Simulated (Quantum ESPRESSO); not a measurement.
# Co3Sn2S2: parallel and opposed starts

Aim: find out which collinear order of Co3Sn2S2 costs least.

Method: PBE; plane waves with GBRV 1.5 PBE potentials, no spin-orbit coupling, in Quantum ESPRESSO 7.5.

## 1. The structure

It takes space group R-3m (No. 166, trigonal). The conventional cell has a = 5.357 Å, b = 5.357 Å, c = 13.127 Å, α = 90.00°, β = 90.00°, γ = 120.00°. Nearest to Co lie 2 S at 2.17 Å. Nearest to Sn lie 6 Co at 2.68 Å and 2 S at 2.85 Å. Nearest to Sn lie 6 Co at 2.68 Å and 6 S at 3.16 Å. Nearest to S lie 3 Co at 2.17 Å and 4 Sn at 2.85 to 3.16 Å. Farther neighbours and most contacts between anions are not listed.

The cell comes from the Crystallography Open Database.

## 2. Start 1: ferro +++

The signs are those of the starting moments on the seeded atoms, the atoms that are given a moment.

pw.in

```
&CONTROL
  calculation = 'scf'
  prefix = 'pwscf'
  outdir = './tmp'
  pseudo_dir = './pseudo'
  disk_io = 'nowf'
/
&SYSTEM
  ibrav = 0
  celldm(1) = 8
  nat = 7
  ntyp = 3
  ecutwfc = 40
  ecutrho = 280
  nbnd = 61
  occupations = 'smearing'
  smearing = 'fd'
  degauss = 0.00367493
  nspin = 2
  starting_magnetization(1) = 0.1176
  starting_magnetization(2) = 0
  starting_magnetization(3) = 0
/
&ELECTRONS
  conv_thr = 1.4d-08
  electron_maxstep = 150
  mixing_beta = 0.3
/
ATOMIC_SPECIES
Co     58.9332 co_pbe_v1.2.uspp.F.UPF
Sn    118.7100 sn_pbe_v1.4.uspp.F.UPF
S      32.0600 s_pbe_v1.4.uspp.F.UPF
CELL_PARAMETERS alat
   0.6327499901756    0.3653183771512    1.0336329470172
  -0.6327499901756    0.3653183771512    1.0336329470172
   0.0000000000000   -0.7306367543261    1.0336329470172
ATOMIC_POSITIONS crystal
Co      0.0000000000    0.0000000000    0.5000000000
Co      0.5000000000    0.0000000000    0.0000000000
Co      0.0000000000    0.5000000000    0.0000000000
Sn      0.5000000000    0.5000000000    0.5000000000
Sn      0.0000000000    0.0000000000    0.0000000000
S       0.2830000000    0.2830000000    0.2830000000
S       0.7170000000    0.7170000000    0.7170000000
K_POINTS automatic
8 8 8 0 0 0
```

On the command line:

```sh
> OMP_NUM_THREADS=1 mpirun -n 4 pw.x -nk 4 -in pw.in > pw.out
```

Output:

```text
Program PWSCF v.7.5 starts

     Message from routine setup:
     using ibrav=0 with symmetry is DISCOURAGED, use correct ibrav instead

     K-points division:     npool     =       4
     Subspace diagonalization in iterative solution of the eigenvalue problem:

     G-vector sticks info
     --------------------
     sticks:   dense  smooth     PW     G-vecs:    dense   smooth      PW
     Sum        1969    1135    349                58071    25101    4279

     Using Slab Decomposition

     bravais-lattice index     =            0
     lattice parameter (alat)  =       8.0000  a.u.
     unit-cell volume          =     733.9918 (a.u.)^3
     number of atoms/cell      =            7
     number of atomic types    =            3
     number of electrons       =        91.00
     number of Kohn-Sham states=           61
     kinetic-energy cutoff     =      40.0000  Ry
     charge density cutoff     =     280.0000  Ry
     scf convergence threshold =      1.4E-08
     mixing beta               =       0.3000
     number of iterations used =            8  plain     mixing
     Exchange-correlation=  SLA  PW   PBX  PBC
                           (   1   4   3   4   0   0   0)

     celldm(1)=   8.000000  celldm(2)=   0.000000  celldm(3)=   0.000000
     celldm(4)=   0.000000  celldm(5)=   0.000000  celldm(6)=   0.000000

     crystal axes: (cart. coord. in units of alat)
               a(1) = (   0.632750   0.365318   1.033633 )
               a(2) = (  -0.632750   0.365318   1.033633 )
               a(3) = (   0.000000  -0.730637   1.033633 )

     reciprocal axes: (cart. coord. in units 2 pi/alat)
               b(1) = (  0.790202  0.456223  0.322487 )
               b(2) = ( -0.790202  0.456223  0.322487 )
               b(3) = (  0.000000 -0.912446  0.322487 )

     PseudoPot. # 1 for Co read from file:
     co_pbe_v1.2.uspp.F.UPF
     Pseudo is Ultrasoft + core correction, Zval = 17.0
     Generated by new atomic code, or converted to UPF format
     Using radial grid of  863 points,  6 beta functions with:
                l(1) =   0
                l(2) =   0
                l(3) =   1
                l(4) =   1
                l(5) =   2
                l(6) =   2
     Q(r) pseudized with  8 coefficients,  rinner =    1.200   1.200   1.200
                                                       1.200   1.200

     PseudoPot. # 2 for Sn read from file:
     sn_pbe_v1.4.uspp.F.UPF
     Pseudo is Ultrasoft + core correction, Zval = 14.0
     Generated by new atomic code, or converted to UPF format
     Using radial grid of  891 points,  6 beta functions with:
                l(1) =   0
                l(2) =   0
                l(3) =   1
                l(4) =   1
                l(5) =   2
                l(6) =   2
     Q(r) pseudized with  8 coefficients,  rinner =    1.350   1.350   1.350
                                                       1.350   1.350

     PseudoPot. # 3 for S  read from file:
     s_pbe_v1.4.uspp.F.UPF
     Pseudo is Ultrasoft + core correction, Zval =  6.0
     Generated by new atomic code, or converted to UPF format
     Using radial grid of  907 points,  6 beta functions with:
                l(1) =   0
                l(2) =   0
                l(3) =   1
                l(4) =   1
                l(5) =   2
                l(6) =   2
     Q(r) pseudized with  8 coefficients,  rinner =    1.300   1.300   1.300
                                                       1.300   1.300

     atomic species   valence    mass     pseudopotential
     Co               17.00    58.93320     Co( 1.00)
     Sn               14.00   118.71000     Sn( 1.00)
     S                 6.00    32.06000     S ( 1.00)

     Starting magnetic structure
     atomic species   magnetization
     Co              0.118
     Sn              0.000
     S               0.000

     12 Sym. Ops., with inversion, found

   Cartesian axes

     site n.     atom                  positions (alat units)
         1        Co     tau(   1) = (   0.0000000  -0.3653184   0.5168165  )
         2        Co     tau(   2) = (   0.3163750   0.1826592   0.5168165  )
         3        Co     tau(   3) = (  -0.3163750   0.1826592   0.5168165  )
         4        Sn     tau(   4) = (   0.0000000  -0.0000000   1.5504494  )
         5        Sn     tau(   5) = (   0.0000000   0.0000000   0.0000000  )
         6        S      tau(   6) = (  -0.0000000  -0.0000000   0.8775544  )
         7        S      tau(   7) = (   0.0000000  -0.0000000   2.2233445  )

     number of k points=    65  Fermi-Dirac smearing, width (Ry)=  0.0037
                       cart. coord. in units 2pi/alat
        k(    1) = (   0.0000000   0.0000000   0.0000000), wk =   0.0019531
        k(    2) = (   0.0000000  -0.1140558   0.0403109), wk =   0.0117188
        k(    3) = (   0.0000000  -0.2281115   0.0806218), wk =   0.0117188
        k(    4) = (   0.0000000  -0.3421673   0.1209327), wk =   0.0117188
        k(    5) = (   0.0000000   0.4562231  -0.1612436), wk =   0.0058594
        [... 60 further k-points ...]

     Dense  grid:    58071 G-vectors     FFT dimensions: (  54,  54,  54)

     Smooth grid:    25101 G-vectors     FFT dimensions: (  45,  45,  45)

     Check: negative core charge=   -0.000020
     Generating pointlists ...
     new r_m :   0.2118 (alat units)  1.6943 (a.u.) for type    1
     new r_m :   0.2610 (alat units)  2.0881 (a.u.) for type    2
     new r_m :   0.2118 (alat units)  1.6943 (a.u.) for type    3

     Initial potential from superposition of free atoms

     starting charge      85.9998, renormalised to      91.0000
     Starting wfcs are   65 randomized atomic wfcs

     Self-consistent Calculation

     iteration #  1     ecut=    40.00 Ry     beta= 0.30
     Davidson diagonalization with overlap
     ethr =  1.00E-02,  avg # of iterations =  7.6

     total energy              =   -1240.67764587 Ry
     estimated scf accuracy    <      61.00724578 Ry

     total magnetization       =     3.02 Bohr mag/cell
     absolute magnetization    =     3.21 Bohr mag/cell

     iteration #  2     ecut=    40.00 Ry     beta= 0.30
     Davidson diagonalization with overlap
     ethr =  1.00E-02,  avg # of iterations =  3.0

     total energy              =   -1260.11818414 Ry
     estimated scf accuracy    <      56.77796658 Ry

     total magnetization       =     0.34 Bohr mag/cell
     absolute magnetization    =     0.36 Bohr mag/cell

     iteration #  3     ecut=    40.00 Ry     beta= 0.30
     Davidson diagonalization with overlap
     ethr =  1.00E-02,  avg # of iterations =  2.0

     total energy              =   -1260.67787415 Ry
     estimated scf accuracy    <       8.23159999 Ry

     total magnetization       =     0.83 Bohr mag/cell
     absolute magnetization    =     1.15 Bohr mag/cell

     [... further iterations left out ...]

     iteration # 13     ecut=    40.00 Ry     beta= 0.30
     Davidson diagonalization with overlap
     ethr =  1.71E-08,  avg # of iterations =  1.9

     total energy              =   -1262.30588483 Ry
     estimated scf accuracy    <       0.00000135 Ry

     total magnetization       =     0.95 Bohr mag/cell
     absolute magnetization    =     1.23 Bohr mag/cell

     iteration # 14     ecut=    40.00 Ry     beta= 0.30
     Davidson diagonalization with overlap
     ethr =  1.48E-09,  avg # of iterations =  4.3

     total energy              =   -1262.30588547 Ry
     estimated scf accuracy    <       0.00000031 Ry

     total magnetization       =     0.95 Bohr mag/cell
     absolute magnetization    =     1.23 Bohr mag/cell

     iteration # 15     ecut=    40.00 Ry     beta= 0.30
     Davidson diagonalization with overlap
     ethr =  3.37E-10,  avg # of iterations =  3.2

     total energy              =   -1262.30588588 Ry
     estimated scf accuracy    <       0.00000005 Ry

     total magnetization       =     0.95 Bohr mag/cell
     absolute magnetization    =     1.22 Bohr mag/cell

     iteration # 16     ecut=    40.00 Ry     beta= 0.30
     Davidson diagonalization with overlap
     ethr =  5.18E-11,  avg # of iterations =  2.8

     Magnetic moment per site  (integrated on atomic sphere of radius R)
     atom   1 (R=0.212)  charge= 14.9454  magn=  0.3390
     atom   2 (R=0.212)  charge= 14.9454  magn=  0.3390
     atom   3 (R=0.212)  charge= 14.9454  magn=  0.3390
     atom   4 (R=0.261)  charge= 11.3753  magn= -0.0050
     atom   5 (R=0.261)  charge= 11.3577  magn= -0.0102
     atom   6 (R=0.212)  charge=  3.4656  magn=  0.0052
     atom   7 (R=0.212)  charge=  3.4656  magn=  0.0052

     End of self-consistent calculation

     Number of k-points >= 100: set verbosity='high' to print the bands.

     the Fermi energy is    14.0715 ev

!    total energy              =   -1262.30588592 Ry
     estimated scf accuracy    <       0.00000001 Ry
     smearing contrib. (-TS)   =      -0.00186969 Ry
     internal energy E=F+TS    =   -1262.30401622 Ry

     The total energy is F=E-TS. E is the sum of the following terms:
     one-electron contribution =    -790.12383825 Ry
     hartree contribution      =     452.75319868 Ry
     xc contribution           =    -201.39458834 Ry
     ewald contribution        =    -723.53878831 Ry

     total magnetization       =     0.95 Bohr mag/cell
     absolute magnetization    =     1.22 Bohr mag/cell

     convergence has been achieved in  16 iterations

=------------------------------------------------------------------------------=
   JOB DONE.
=------------------------------------------------------------------------------=
```

Run time: 4.9 min. Hardware: 4 MPI ranks of Arm Neoverse V1, shared host; peak memory 0.9 GiB; 20 min of CPU time.

Spin moment in the atom's sphere by atom:

```
atom  spin moment in the atom's sphere (μB)
 Co1                                  0.339
 Co2                                  0.339
 Co3                                  0.339
 Sn4                                 -0.005
 Sn5                                 -0.010
  S6                                  0.005
  S7                                  0.005
```

This step gave:

```yaml
smearing_term_ts: 0.02544 eV
magnetization: 0.947 μB
absolute_magnetization: 1.221 μB
final_state: ferromagnetic
```

(Continued in part 2 of 2.)

[Logs and program files are shortened in this print: banners, set-up blocks, solver, clock and traceback lines can be left out without a mark of their own.]

[Logs are printed without paths, hosts, clocks, repeated set-up lines and the standing remarks that a program may print on its own settings, such as how far it seeks lower states.]

[Hosts, paths, dates, database ids (printed as entryN), source tags and the programs' standing remarks are cut or masked in the printed files.]

[Where a cell is said to come from a database of computed structures, the database is the Materials Project.]
